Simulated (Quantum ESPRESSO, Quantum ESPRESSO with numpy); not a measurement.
# NaCoO2: band edges, effective masses and transport, part 2 of 2

Aim: where do the bands of NaCoO2 have their extrema, how heavy are electrons and holes, and what Seebeck coefficient follows?

Quantum ESPRESSO 7.5; DFT PBEsol, scalar-relativistic, plane waves, PseudoDojo stringent norm-conserving pseudopotentials.

So far. Step 6 (Bands along a path): The path shows an indirect gap of 0.88 eV (valence top between A and L, conduction bottom between A and L). The least direct gap is 0.94 eV. Step 9 (Effective masses): The refined gap is 0.769 eV, 118 meV under the value on the ground-state mesh, which misses an extremum.

## 10. Transport from the interpolated bands

Boltzmann transport with one relaxation time: doping only moves the chemical potential, and τ drops out of the Seebeck and Hall coefficients.

This step: DFT PBEsol, scalar-relativistic, plane waves, PseudoDojo stringent norm-conserving pseudopotentials (Quantum ESPRESSO with numpy post-processing).

Numbers from this step:

```
hole density-of-states mass at 300 K     : 13.8 m_e, all valleys
electron density-of-states mass at 300 K : 3.65 m_e, all valleys; rough where light
gap used                                 : 0.7688 eV
```

Rigid bands, constant relaxation time; rows that the mesh does not resolve are left out; y agrees with x. Transport, by row, the first 40 of 48 rows:

```
T (K)  doping (cm^-3, + holes)  mu - E_VBM (eV)  S x (uV/K)  S z (uV/K)  sigma/tau x (1/(Ω m s))  sigma/tau z (1/(Ω m s))  kappa_e/tau x (W/(m K s))  kappa_e/tau z (W/(m K s))  S² sigma/tau x (W/(m K² s))  S² sigma/tau z (W/(m K² s))  R_H, B along z (cm³/C)  Lorenz number (1e-8 V²/K²)  conductivity mass (m_e)  minority/majority carriers  mean S with tau ~ 1/DOS (uV/K)
  300                 -1.00e21           0.8564      -104.8      -101.5                  2.67e19                  1.72e19                    1.68e14                    1.08e14                      2.93e11                      1.77e11                -0.00517                         2.1                      1.2                    5.30e-15                           -59.8
  300                 -3.00e20           0.7968      -182.7      -179.4                  8.52e18                  5.62e18                    4.97e13                    3.21e13                      2.84e11                      1.81e11                 -0.0175                        1.94                     1.12                    1.80e-13                          -132.9
  300                 -1.00e20           0.7591      -268.3      -265.2                  2.90e18                  1.92e18                    1.63e13                    1.05e13                      2.08e11                      1.35e11                 -0.0526                        1.86                      1.1                    2.30e-12                          -215.7
  300                 -3.00e19           0.7246      -368.7      -365.8                  8.74e17                  5.82e17                    4.84e12                    3.13e12                      1.19e11                      7.78e10                  -0.175                        1.83                     1.09                    2.90e-11                          -314.7
  300                 -1.00e19           0.6953      -462.4      -459.5                  2.92e17                  1.94e17                    1.61e12                    1.04e12                      6.24e10                      4.11e10                  -0.527                        1.82                     1.09                    2.70e-10                            -408
  300                 -3.00e18           0.6638      -565.8      -562.9                  8.77e16                  5.84e16                    4.82e11                    3.12e11                      2.81e10                      1.85e10                   -1.76                        1.82                     1.08                     3.00e-9                          -511.2
  300                 -1.00e18           0.6353      -660.3      -657.5                  2.92e16                  1.95e16                    1.61e11                    1.04e11                      1.27e10                       8.41e9                   -5.27                        1.82                     1.08                     2.70e-8                          -605.8
  300                 -1.00e17           0.5757      -858.7      -855.8                  2.92e15                  1.95e15                    1.61e10                    1.04e10                       2.16e9                       1.43e9                   -52.7                        1.82                     1.08                     2.70e-6                          -804.1
  300                  1.00e17           0.2447       994.1       987.9                  5.36e14                  9.06e14                     2.48e9                     3.51e9                       5.29e8                       8.84e8                    30.5                        1.43                     4.28                     2.70e-6                           967.8
  300                  1.00e18           0.1851       795.8       789.5                  5.36e15                  9.06e15                    2.46e10                    3.50e10                       3.39e9                       5.65e9                    3.06                        1.42                     4.28                     2.70e-8                           769.6
  300                  3.00e18           0.1567       701.1       694.8                  1.61e16                  2.72e16                    7.39e10                    1.05e11                       7.90e9                      1.31e10                    1.02                        1.42                     4.28                     3.00e-9                           674.9
  300                  1.00e19           0.1255       597.4       591.1                  5.35e16                  9.06e16                    2.46e11                    3.50e11                      1.91e10                      3.16e10                   0.306                        1.42                     4.28                    2.70e-10                           571.2
  300                  3.00e19            0.097       502.8       496.4                  1.60e17                  2.72e17                    7.40e11                    1.05e12                      4.06e10                      6.69e10                   0.102                        1.42                     4.28                    3.00e-11                           476.5
  300                  1.00e20           0.0652       399.2       392.8                  5.34e17                  9.03e17                    2.48e12                    3.51e12                      8.51e10                      1.39e11                  0.0307                        1.43                     4.29                    2.70e-12                           372.8
  300                  3.00e20           0.0351       305.2       298.3                  1.59e18                  2.69e18                    7.53e12                    1.06e13                      1.48e11                      2.39e11                  0.0103                        1.46                     4.32                    2.80e-13                           278.2
  300                  1.00e21          -0.0021       204.3       195.7                  5.17e18                  8.69e18                    2.61e13                    3.63e13                      2.16e11                      3.33e11                 0.00322                        1.55                     4.44                    2.00e-14                           174.7
  600                 -1.00e21           0.8255      -177.7      -171.4                  2.37e19                  1.50e19                    2.63e14                    1.53e14                      7.49e11                      4.41e11                -0.00498                        1.81                     1.35                     4.10e-7                          -115.7
  600                 -3.00e20           0.7452      -270.4      -264.4                  7.50e18                  4.81e18                    8.01e13                    4.76e13                      5.49e11                      3.36e11                  -0.017                        1.75                     1.28                     6.50e-6                          -207.3
  600                 -1.00e20           0.6828      -361.5      -355.7                  2.54e18                  1.64e18                    2.68e13                    1.60e13                      3.32e11                      2.07e11                 -0.0514                        1.73                     1.26                     6.60e-5                          -298.1
  600                 -3.00e19           0.6185      -463.8      -457.7                  7.67e17                  4.94e17                    8.19e12                    5.03e12                      1.65e11                      1.04e11                  -0.171                        1.76                     1.25                     7.60e-4                          -400.3
  600                 -1.00e19           0.5615      -555.9        -548                  2.58e17                  1.66e17                    3.16e12                    2.27e12                      7.97e10                      5.00e10                  -0.511                         2.1                     1.25                      0.0068                          -493.6
  600                 -3.00e18           0.5023      -638.5      -611.4                  8.32e16                  5.44e16                    2.31e12                    2.54e12                      3.39e10                      2.03e10                   -1.57                         5.4                        -                       0.067                          -587.6
  600                 -1.00e18           0.4618      -643.1      -547.3                  3.96e16                  2.71e16                    3.43e12                    4.30e12                      1.64e10                       8.12e9                   -3.16                        17.5                        -                        0.32                          -637.8
  600                 -1.00e17           0.4354      -562.4      -363.3                  2.58e16                  1.93e16                    4.90e12                    5.86e12                       8.16e9                       2.55e9                   -4.42                        36.8                        -                        0.89                          -644.5
  600                  1.00e17           0.4292      -525.6        -297                  2.37e16                  1.82e16                    5.30e12                    6.17e12                       6.53e9                       1.61e9                   -4.64                        42.6                        -                        0.89                          -639.6
  600                  1.00e18           0.4029        -271        52.6                  1.80e16                  1.66e16                    6.82e12                    6.74e12                       1.32e9                     45900000                   -4.64                        64.5                        -                        0.32                          -568.3
  600                  3.00e18           0.3625       281.4       496.1                  1.85e16                  2.28e16                    6.63e12                    4.94e12                       1.47e9                       5.62e9                   -1.58                        50.6                        -                       0.067                          -205.9
  600                  1.00e19           0.3034       610.9         622                  4.25e16                  6.15e16                    3.16e12                    2.08e12                      1.58e10                      2.38e10                   0.196                        9.57                     5.81                      0.0068                           421.6
  600                  3.00e19           0.2468         578       554.6                  1.22e17                  1.80e17                    1.96e12                    1.46e12                      4.07e10                      5.54e10                   0.112                        2.11                     5.99                     7.70e-4                           507.7
  600                  1.00e20           0.1842       481.8       454.1                  4.03e17                  5.97e17                    3.53e12                    3.01e12                      9.36e10                      1.23e11                  0.0355                         1.2                     6.02                     6.90e-5                           427.9
  600                  3.00e20           0.1264       388.3       359.8                  1.20e18                  1.77e18                    9.79e12                    8.47e12                      1.81e11                      2.29e11                  0.0119                        1.12                     6.08                     7.50e-6                           335.3
  600                  1.00e21           0.0606       286.6       256.5                  3.91e18                  5.69e18                    3.20e13                    2.74e13                      3.21e11                      3.74e11                 0.00361                        1.13                     6.25                     6.30e-7                           231.8
  900                 -1.00e21           0.7739        -229      -214.9                  2.03e19                  1.24e19                    3.03e14                    1.45e14                      1.06e12                      5.70e11                -0.00478                        1.58                      1.6                     3.30e-4                            -159
  900                 -3.00e20           0.6686      -325.5        -312                  6.39e18                  3.94e18                    9.83e13                    5.16e13                      6.77e11                      3.83e11                 -0.0163                        1.65                     1.52                      0.0042                          -256.1
  900                 -1.00e20           0.5824      -409.8      -391.3                  2.24e18                  1.39e18                    4.82e13                    3.39e13                      3.76e11                      2.13e11                 -0.0473                        2.46                        -                       0.037                          -344.5
  900                 -3.00e19           0.5074      -455.5      -406.5                  8.96e17                  5.74e17                    5.29e13                    5.06e13                      1.86e11                      9.49e10                  -0.115                        7.35                        -                        0.25                          -415.9
  900                 -1.00e19            0.473      -438.4      -349.4                  6.05e17                  4.05e17                    6.81e13                    6.72e13                      1.16e11                      4.95e10                  -0.162                          14                        -                        0.61                          -437.7
  900                 -3.00e18           0.4597      -417.9      -307.5                  5.27e17                  3.62e17                    7.59e13                    7.42e13                      9.20e10                      3.43e10                  -0.179                        17.7                        -                        0.86                          -441.5
  900                 -1.00e18           0.4558        -410      -292.9                  5.07e17                  3.52e17                    7.83e13                    7.61e13                      8.53e10                      3.02e10                  -0.184                        18.9                        -                        0.95                          -441.9
  900                 -1.00e17           0.4541      -406.2        -286                  4.99e17                  3.48e17                    7.94e13                    7.70e13                      8.23e10                      2.84e10                  -0.186                        19.5                        -                           1                          -441.9
```

Mean of the diagonal. The Seebeck coefficient by p-type doping:

```
p-type doping (cm^-3)  300 K (μV/K)  600 K (μV/K)  900 K (μV/K)
               1.0e17           992          -449          -365
               1.0e18           794          -163          -360
               3.0e18           699           353          -348
               1.0e19           595           615          -298
               3.0e19           501           570          -115
               1.0e20           397           473           293
               3.0e20           303           379           390
               1.0e21           201           277           316
```

The density of states has structure finer than the step of the table below, so its rows give means over 0.1 eV, whole bins alone (the curve runs from -1.5 to 2.26 eV). Peaks (eV: height): -0.92: 11.0, -0.42: 12.2, -0.20: 15.1, 1.44: 10.2, 1.74: 5.89.

Density of states against energy, zero at the valence-band maximum; means over each step:

```
energy (eV)  density of states (states/eV/cell)
       -1.3                                   0
       -1.2                               0.542
       -1.1                                2.50
       -1.0                                4.69
       -0.9                                7.96
       -0.8                                5.21
       -0.7                                1.17
       -0.6                                1.26
       -0.5                                6.84
       -0.4                                8.22
       -0.3                                5.25
       -0.2                                12.2
       -0.1                                3.25
        0.0                               0.968
        0.1                                   0
        0.2                                   0
        0.3                                   0
        0.4                                   0
        0.5                                   0
        0.6                                   0
        0.7                              5.0e-5
        0.8                               0.289
        0.9                               0.827
        1.0                                1.52
        1.1                                2.37
        1.2                                4.60
        1.3                                5.01
        1.4                                7.00
        1.5                                5.36
        1.6                                3.10
        1.7                                4.36
        1.8                                3.94
        1.9                                1.40
        2.0                               0.215
        2.1                                   0
```

The hot, lightly doped rows show conduction by both carriers. Its onset is set by the gap, which a semilocal level does not get right.

Settings: bands on 18×18×8 points, 1509 star functions (5 a point), sums on 96×96×48; no shift of the gap.

The thermal density-of-states mass of electrons, 3.6 mₑ, agrees with 3.4 mₑ from the curvature and the valley count.

## 11. What came out

- gap: 0.769 eV, indirect
- valence-band maximum: k = (0, 0.18, 0.44)
- conduction-band minimum: k = (0, 0.27, 0.33)
- electron masses (mₑ): 0.619, 1.28, 1.43
- electron valleys: 6
- hole masses (mₑ): 1.75, 4.37, 12.9
- hole valleys: 6
- Seebeck coefficient at 300 K, n-type 1e19 cm⁻³ (x, y, z): -462, -462, -460 µV/K
- Seebeck coefficient at 300 K, p-type 1e19 cm⁻³ (x, y, z): 597, 597, 591 µV/K

In words: NaCoO2 has an indirect gap of 0.77 eV at this level, from k = (0, 0.18, 0.44) to k = (0, 0.27, 0.33), with conductivity masses of 0.97 mₑ (from the curvature) for electrons and 3.4 mₑ for holes. The conduction valley is anisotropic: its heaviest mass is 2.3 times its lightest. At 1e20 cm⁻³ and 300 K the power factor over τ is larger for electrons, by a factor of 1.8; equal relaxation times are assumed, which favours heavy bands. At low doping and high temperature, carriers excited across this gap cut the Seebeck coefficient and raise the Lorenz number. Between 1e17 and 1e18 cm⁻³ the Seebeck coefficient of holes falls by 198 µV/K, the (k/e) ln 10 = 198 µV/K a decade of a non-degenerate gas. At 300 K and 1e18 cm⁻³ the holes give a Lorenz number of 1.42e-8 V²/K², against 1.86e-8 for one parabolic band: bands that are flat along one direction or narrow against kT pull it down (1.49e-8 in two dimensions). Holes this heavy tend to trap themselves as small polarons, for which band transport fails. Semilocal functionals usually give gaps that are too small, and light masses that are too light along with them. The run has no spin, although the cell holds d or f elements that can carry moments. A valley off the symmetry points is so flat that its masses mean little at room temperature.

Measured cost of this study's runs, whether or not they are used above (Quantum ESPRESSO's pw.x, PBEsol, NaCoO2, 4 atoms, cutoff 104 Ry), all on 4 MPI ranks of Arm Neoverse V1, shared host:

| run | k-mesh | dense mesh | runs | wall time |
| --- | --- | --- | --- | --- |
| SCF | 9×9×4 | – | 2 | 23 to 25 s each |
| cell relaxation | 9×9×4 | – | 1 | 3.3 min |
| states at fixed density | 18×18×8 | 18×18×8 | 1 | 68 s |
| bands at fixed density | – | – | 4 | 15 to 40 s each |

Each time is that of one step. Some steps read the files of earlier runs, which need not all be listed here.

[Launcher and loader lines and one remark on files are left out of these logs.]

[Logs are printed without paths, hosts, clocks, repeated set-up lines and the standing remarks that a program may print on its own settings, such as how far it seeks lower states.]

[Hosts, paths, dates, database ids (printed as entryN), source tags and the programs' standing remarks are cut or masked in the printed files.]
